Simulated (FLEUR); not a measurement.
# GdIn: which magnetic order is lowest

Wanted: the moments of GdIn and the energy of each order that was tried.

Program: FLEUR MaX-R8.1. Level of theory: PBE with U = 6.7 eV, J = 0.7 eV on Gd f; all-electron FLAPW, Dirac cores, scalar-relativistic bands. Results are calculated unless marked as measured.

**1. Starting point**

The structure is cubic, space group Pm-3m (No. 221). Conventional cell: a = 3.830 Å, b = 3.830 Å, c = 3.830 Å, α = 90.00°, β = 90.00°, γ = 90.00°. Gd has 8 In at 3.32 Å nearest. In has 8 Gd at 3.32 Å nearest. Farther neighbours are not listed.

**2. Start 1: ferro +**

The parallel start is the test of whether parallel moments hold. The U counters the self-interaction that shrinks the moments of a localised shell.

The file n_mmp_mat seeds the f occupations with whole cubic orbitals by Hund's first rule, so that the U acts from the first pass. inpgen writes inp.xml from crystal.txt; cutoffs, mixing, functional, smearing and local orbitals are then set in the file. The k list default-1 (kpts.xml, not shown) is a Γ-centred 6×6×6 mesh; where the ranks do not divide the number of points, some are split in two of half the weight.

Input file inp.xml:

```
<?xml version="1.0" encoding="UTF-8" standalone="no"?>
<fleurInput fleurInputVersion="0.39">
   <comment>
      GdIn
   </comment>
   <calculationSetup>
      <cutoffs Kmax="3.6" Gmax="10.8" GmaxXC="10.8" numbands="0"/>
      <scfLoop itmax="130" minDistance="0.0001" maxIterBroyd="15" imix="Anderson" alpha="0.05" precondParam="0.0" spinf="2.0" sdNocoIR="T"/>
      <coreElectrons ctail="T" frcor="F" kcrel="0" coretail_lmax="0"/>
      <xcFunctional name="pbe" relativisticCorrections="F"/>
      <magnetism jspins="2"/>
      <soc l_soc="F" theta="0.0" phi="0.0" spav="F"/>
      <expertModes spex="0" secvar="F"/>
      <geometryOptimization l_f="F" forcealpha="1.0" forcemix="BFGS" epsdisp="0.00001" epsforce="0.00001"/>
      <ldaU l_linMix="F" mixParam="0.05" spinf="1.0"/>
   </calculationSetup>
   <cell>
      <bzIntegration valenceElectrons="31.0" mode="hist" fermiSmearingEnergy="0.00183747">
         <kPointListSelection listName="default-1"/>
         <xi:include xmlns:xi="http://www.w3.org/2001/XInclude" href="kpts.xml"> </xi:include>
      </bzIntegration>
      <xi:include xmlns:xi="http://www.w3.org/2001/XInclude" href="sym.xml"> </xi:include>
      <bulkLattice scale="1.0">
         <bravaisMatrix>
            <row-1>    7.2376510572179997     0.0000000000000000     0.0000000000000000</row-1>
            <row-2>    0.0000000000000000     7.2376510572179997     0.0000000000000000</row-2>
            <row-3>    0.0000000000000000     0.0000000000000000     7.2376510572179997</row-3>
         </bravaisMatrix>
      </bulkLattice>
   </cell>
   <atomSpecies>
      <species name="Gadolinium7.000" element="Gd" atomicNumber="64">
         <mtSphere radius="2.8" gridPoints="925" logIncrement="0.014"/>
         <atomicCutoffs lmax="10" lnonsphr="8"/>
         <electronConfig flipSpins="F">
            <coreConfig>(1s1/2) (2s1/2) (2p1/2) (2p3/2) (3s1/2) (3p1/2) (3p3/2) (4s1/2) (3d3/2) (3d5/2) (4p1/2) (4p3/2) (4d3/2) (4d5/2)</coreConfig>
            <valenceConfig>(5s1/2) (5p1/2) (5p3/2) (6s1/2) (4f5/2) (4f7/2) (5d3/2) (5d5/2)</valenceConfig>
            <stateOccupation state="(4f5/2)" spinUp="2.5" spinDown="0.5"/>
            <stateOccupation state="(4f7/2)" spinUp="4.0" spinDown="0.0"/>
            <stateOccupation state="(5d3/2)" spinUp="0.4" spinDown="0.0"/>
            <stateOccupation state="(5d5/2)" spinUp="0.6" spinDown="0.0"/>
         </electronConfig>
         <energyParameters s="6" p="6" d="5" f="4"/>
         <ldaU l="3" U="6.7" J="0.7" l_amf="F"/>
         <lo type="SCLO" l="0" n="5" eDeriv="0"/>
         <lo type="SCLO" l="1" n="5" eDeriv="0"/>
      </species>
      <species name="Indium (In)" element="In" atomicNumber="49">
         <mtSphere radius="2.8" gridPoints="925" logIncrement="0.014"/>
         <atomicCutoffs lmax="10" lnonsphr="8"/>
         <electronConfig flipSpins="F">
            <coreConfig>(1s1/2) (2s1/2) (2p1/2) (2p3/2) (3s1/2) (3p1/2) (3p3/2) (4s1/2) (3d3/2) (3d5/2) (4p1/2) (4p3/2)</coreConfig>
            <valenceConfig>(5s1/2) (4d3/2) (4d5/2) (5p1/2) (5p3/2)</valenceConfig>
            <stateOccupation state="(5p1/2)" spinUp="0.166667" spinDown="0.166667"/>
            <stateOccupation state="(5p3/2)" spinUp="0.333333" spinDown="0.333333"/>
         </electronConfig>
         <energyParameters s="5" p="5" d="5" f="4"/>
         <lo type="SCLO" l="2" n="4" eDeriv="0"/>
      </species>
   </atomSpecies>
   <atomGroups>
      <atomGroup species="Gadolinium7.000">
         <relPos label="                   1">.0000000000 .0000000000 .0000000000</relPos>
         <force calculate="T" relaxXYZ="TTT"/>
      </atomGroup>
      <atomGroup species="Indium (In)">
         <relPos label="                   2">1.000/2.000 1.000/2.000 1.000/2.000</relPos>
         <force calculate="T" relaxXYZ="TTT"/>
      </atomGroup>
   </atomGroups>
   <output dos="F" band="F" slice="F">
      <bandDOS minEnergy="-.5*Htr" maxEnergy="0.5*Htr" sigma="0.015" storeEVData="T"/>
      <plotting iplot="0" polar="F">
         <plot TwoD="T" vec1="  1.0  0.0  0.0" vec2="  0.0  1.0  0.0" vec3="  0.0  0.0  1.0" zero="  0.0  0.0  0.0" file="plot"/>
      </plotting>
      <moessbauerParams electricFieldGradient="F" isomerShift="F" coreHyperfine="F" valenceHyperfine="F"/>
   </output>
</fleurInput>
```

Input file crystal.txt:

```
GdIn
&input film=F cartesian=F /
3.83000000000  0.00000000000  0.00000000000
0.00000000000  3.83000000000  0.00000000000
0.00000000000  0.00000000000  3.83000000000
1.8897261246
1.0 1.0 1.0

2
64 0.00000000000  0.00000000000  0.00000000000 : 7.000
49 0.50000000000  0.50000000000  0.50000000000

&kpt div1=6 div2=6 div3=6 gamma=T /
```

Run with:

```sh
OMP_NUM_THREADS=1 inpgen -f crystal.txt > inpgen.log  # inp.xml is then edited as shown
OMP_NUM_THREADS=1 mpirun -n 4 fleur_MPI > fleur.log
```

The program printed:

```text
Welcome to FLEUR        (www.flapw.de)
      MaX-Release 8.1          (www.max-centre.eu)

 ========== k-point set info ==========
 Selected k-point list: default-1
 k-point list type: mesh
 6 x 6 x 6
 Number of k points: 20

 ------------Calculation Setup---------------------------
 Number of MPI-tasks      :            4
 Number of PE/node        :            4
 Number of OMP-threads    :            1
 k-points in parallel     :            4
 pe's per k-point         :            1
 No of k-point loops      :            5
 Eigenvalue solver        :       lapack
 Number of basis functions:          332
 Approximate size of matrices (H+S) per k-point:         0.002 GB
 --------------------------------------------------------
 Iteration:     1   Distance:      21.23316673 me/bohr^3
 Iteration:     2   Distance:      20.28312031 me/bohr^3
 Iteration:     3   Distance:       3.91190303 me/bohr^3
 Iteration:     4   Distance:       0.70629894 me/bohr^3
 Iteration:     5   Distance:       0.58138929 me/bohr^3
 Iteration:     6   Distance:       0.16273393 me/bohr^3
 Iteration:     7   Distance:       0.11595240 me/bohr^3
 Iteration:     8   Distance:       0.05335624 me/bohr^3
 Iteration:     9   Distance:       0.01469097 me/bohr^3
 Iteration:    10   Distance:       0.01574247 me/bohr^3
 Iteration:    11   Distance:       0.00459249 me/bohr^3
 Iteration:    12   Distance:       0.00204588 me/bohr^3
 Iteration:    13   Distance:       0.00161448 me/bohr^3
 Iteration:    14   Distance:       0.00049130 me/bohr^3
 Iteration:    15   Distance:       0.00039914 me/bohr^3
 Iteration:    16   Distance:       0.00038434 me/bohr^3
 Iteration:    17   Distance:       0.00029163 me/bohr^3
 Iteration:    18   Distance:       0.00013533 me/bohr^3
 Iteration:    19   Distance:       0.00005843 me/bohr^3

 ********************************************************************
 Run finished successfully
 Stop message:
   all done
 ********************************************************************

--- out.xml (last complete iteration) ---
<iteration numberForCurrentRun="   19" overallNumber="   19">
         [... left out ...]
         <bandgap value="0.0082041985" units="eV"/>
         <sumValenceSingleParticleEnergies value="-7.0628883494" units="Htr"/>
         <FermiEnergy value="0.2934708227" units="Htr"/>
         <valenceDensity>
            <mtCharges spin="1">
               <mtCharge atomType="1" total="11.5786532" s="1.0888256" p="2.9839211" d="0.5364743" f="6.9686412"/>
               <mtCharge atomType="2" total="5.9127200" s="0.5191538" p="0.4287277" d="4.9576203" f="0.0059035"/>
            </mtCharges>
            <mtCharges spin="2">
               <mtCharge atomType="1" total="4.3661390" s="1.0717023" p="2.9575252" d="0.3182385" f="0.0179100"/>
               <mtCharge atomType="2" total="5.9426069" s="0.5343386" p="0.4521955" d="4.9523246" f="0.0028707"/>
            </mtCharges>
            <spinDependentCharge spin="1" total="19.1754592" interstitial="1.6840860" mtSpheres="17.4913732"/>
            <spinDependentCharge spin="2" total="11.8245408" interstitial="1.5157948" mtSpheres="10.3087460"/>
            <totalCharge value="31.0000000000"/>
         </valenceDensity>
         [... left out ...]
         <allElectronCharges>
            <spinDependentCharge spin="1" total="60.1754592" interstitial="1.6846598" mtSpheres="58.4907994"/>
            <spinDependentCharge spin="2" total="52.8245408" interstitial="1.5163724" mtSpheres="51.3081684"/>
            <totalCharge value="112.9999999714"/>
         </allElectronCharges>
         <magneticMomentsInMTSpheres units="muBohr">
            <globalMagMoment atomType="1" vec="0.00000   0.00000   7.21252"/>
            <localMagMoment atomType="1" vec="0.00000   0.00000   7.21252"/>
            <globalMagMoment atomType="2" vec="0.00000   0.00000  -0.02988"/>
            <localMagMoment atomType="2" vec="0.00000   0.00000  -0.02988"/>
         </magneticMomentsInMTSpheres>
         <moessbauerParams unitsHFF="kG" unitsIS="e/bohr^3" unitsEFG="Htr/bohr^2">
         </moessbauerParams>
         <totalEnergy value="   -17163.8926906456" units="Htr">
            <sumOfEigenvalues value="   -10484.8377692321">
               <coreElectrons value="-10477.7748808826"/>
               <valenceElectrons value="-7.0628883494"/>
            </sumOfEigenvalues>
            <densityCoulombPotentialIntegral value="-28432.1066257581"/>
            <densityEffectivePotentialIntegral value="-28968.2768820739"/>
            <chargeDenXCDenIntegral value="-410.4697678149"/>
            <FockExchangeEnergyValence value="0.0000000000"/>
            <FockExchangeEnergyCore value="0.0000000000"/>
            <atomTypeDependentContributions atomType="1">
               <electronNucleiInteractionDifferentMTs value="13841.2812580762"/>
               <MadelungTerm value="-30.6273859195"/>
            </atomTypeDependentContributions>
            <atomTypeDependentContributions atomType="2">
               <electronNucleiInteractionDifferentMTs value="7132.1913798071"/>
               <MadelungTerm value="-17.4735421618"/>
            </atomTypeDependentContributions>
            <dftUCorrection value="-0.7648431712"/>
            <tkbTimesEntropy value="0.0004245454"/>
            <freeEnergy value="-17163.8931151910"/>
            <extrapolationTo0K value="-17163.8929029183"/>
         </totalEnergy>
         <ldaUDensityMatrix>
            <densityMatrixFor spin="1" atomType="1" uIndex="1" l="3" U="6.70000000" J="0.70000000">
               (+0.99537,+0.00000) (+0.00000,+0.00000) (+0.00000,+0.00000) (+0.00000,+0.00000) (-0.00051,+0.00000) (+0.00000,+0.00000) (+0.00000,+0.00000)
               (+0.00000,+0.00000) (+0.99582,+0.00000) (+0.00000,+0.00000) (+0.00000,+0.00000) (+0.00000,+0.00000) (+0.00020,+0.00000) (+0.00000,+0.00000)
               (+0.00000,+0.00000) (+0.00000,+0.00000) (+0.99563,+0.00000) (+0.00000,+0.00000) (+0.00000,+0.00000) (+0.00000,+0.00000) (-0.00051,+0.00000)
               (+0.00000,+0.00000) (+0.00000,+0.00000) (+0.00000,+0.00000) (+0.99498,+0.00000) (+0.00000,+0.00000) (+0.00000,+0.00000) (+0.00000,+0.00000)
               (-0.00051,+0.00000) (+0.00000,+0.00000) (+0.00000,+0.00000) (+0.00000,+0.00000) (+0.99563,+0.00000) (+0.00000,+0.00000) (+0.00000,+0.00000)
               (+0.00000,+0.00000) (+0.00020,+0.00000) (+0.00000,+0.00000) (+0.00000,+0.00000) (+0.00000,+0.00000) (+0.99582,+0.00000) (+0.00000,+0.00000)
               (+0.00000,+0.00000) (+0.00000,+0.00000) (-0.00051,+0.00000) (+0.00000,+0.00000) (+0.00000,+0.00000) (+0.00000,+0.00000) (+0.99537,+0.00000)
            </densityMatrixFor>
            <densityMatrixFor spin="2" atomType="1" uIndex="1" l="3" U="6.70000000" J="0.70000000">
               (+0.00216,+0.00000) (+0.00000,+0.00000) (+0.00000,+0.00000) (+0.00000,+0.00000) (-0.00128,+0.00000) (+0.00000,+0.00000) (+0.00000,+0.00000)
               (+0.00000,+0.00000) (+0.00339,+0.00000) (+0.00000,+0.00000) (+0.00000,+0.00000) (+0.00000,+0.00000) (+0.00043,+0.00000) (+0.00000,+0.00000)
               (+0.00000,+0.00000) (+0.00000,+0.00000) (+0.00282,+0.00000) (+0.00000,+0.00000) (+0.00000,+0.00000) (+0.00000,+0.00000) (-0.00128,+0.00000)
               (+0.00000,+0.00000) (+0.00000,+0.00000) (+0.00000,+0.00000) (+0.00117,+0.00000) (+0.00000,+0.00000) (+0.00000,+0.00000) (+0.00000,+0.00000)
               (-0.00128,+0.00000) (+0.00000,+0.00000) (+0.00000,+0.00000) (+0.00000,+0.00000) (+0.00282,+0.00000) (+0.00000,+0.00000) (+0.00000,+0.00000)
               (+0.00000,+0.00000) (+0.00043,+0.00000) (+0.00000,+0.00000) (+0.00000,+0.00000) (+0.00000,+0.00000) (+0.00339,+0.00000) (+0.00000,+0.00000)
               (+0.00000,+0.00000) (+0.00000,+0.00000) (-0.00128,+0.00000) (+0.00000,+0.00000) (+0.00000,+0.00000) (+0.00000,+0.00000) (+0.00216,+0.00000)
            </densityMatrixFor>
         </ldaUDensityMatrix>
         <ldaUDensityMatrixConvergence>
            <distance spin="1" distance="0.000000"/>
            <distance spin="2" distance="0.000001"/>
         </ldaUDensityMatrixConvergence>
         <densityConvergence units="me/bohr^3">
            <chargeDensity spin="1" distance="0.0000352781"/>
            <chargeDensity spin="2" distance="0.0000425539"/>
            <overallChargeDensity distance="0.0000584289"/>
            <spinDensity distance="0.0000519310"/>
         </densityConvergence>
      </iteration>
```

Run time: 21 s. Hardware: 4 MPI ranks of Intel Xeon Platinum 8259CL at 2.50GHz (Skylake/Cascade Lake), shared host; peak memory 0.25 GiB; 84 s of CPU time.

Read from the output:

- free energy: -467053.3250 eV
- program's band gap on this mesh (in a metal only a level spacing): 0.008204 eV
- magnetization: 7.351 μB
- final state: ferromagnetic
- largest moment: 7.213 μB

After 19 cycles the largest moment stands at 7.21 μB.

(Continued in part 2 of 3.)

[Logs and program files are shortened in this print: banners, set-up blocks, solver, clock and traceback lines can be left out without a mark of their own.]

[Logs are printed without paths, hosts, clocks, repeated set-up lines and the standing remarks that a program may print on its own settings, such as how far it seeks lower states.]

[Hosts, paths, dates, database ids (printed as entryN), source tags and the programs' standing remarks are cut or masked in the printed files.]

[Where a cell is said to come from a database of computed structures, the database is the Materials Project.]
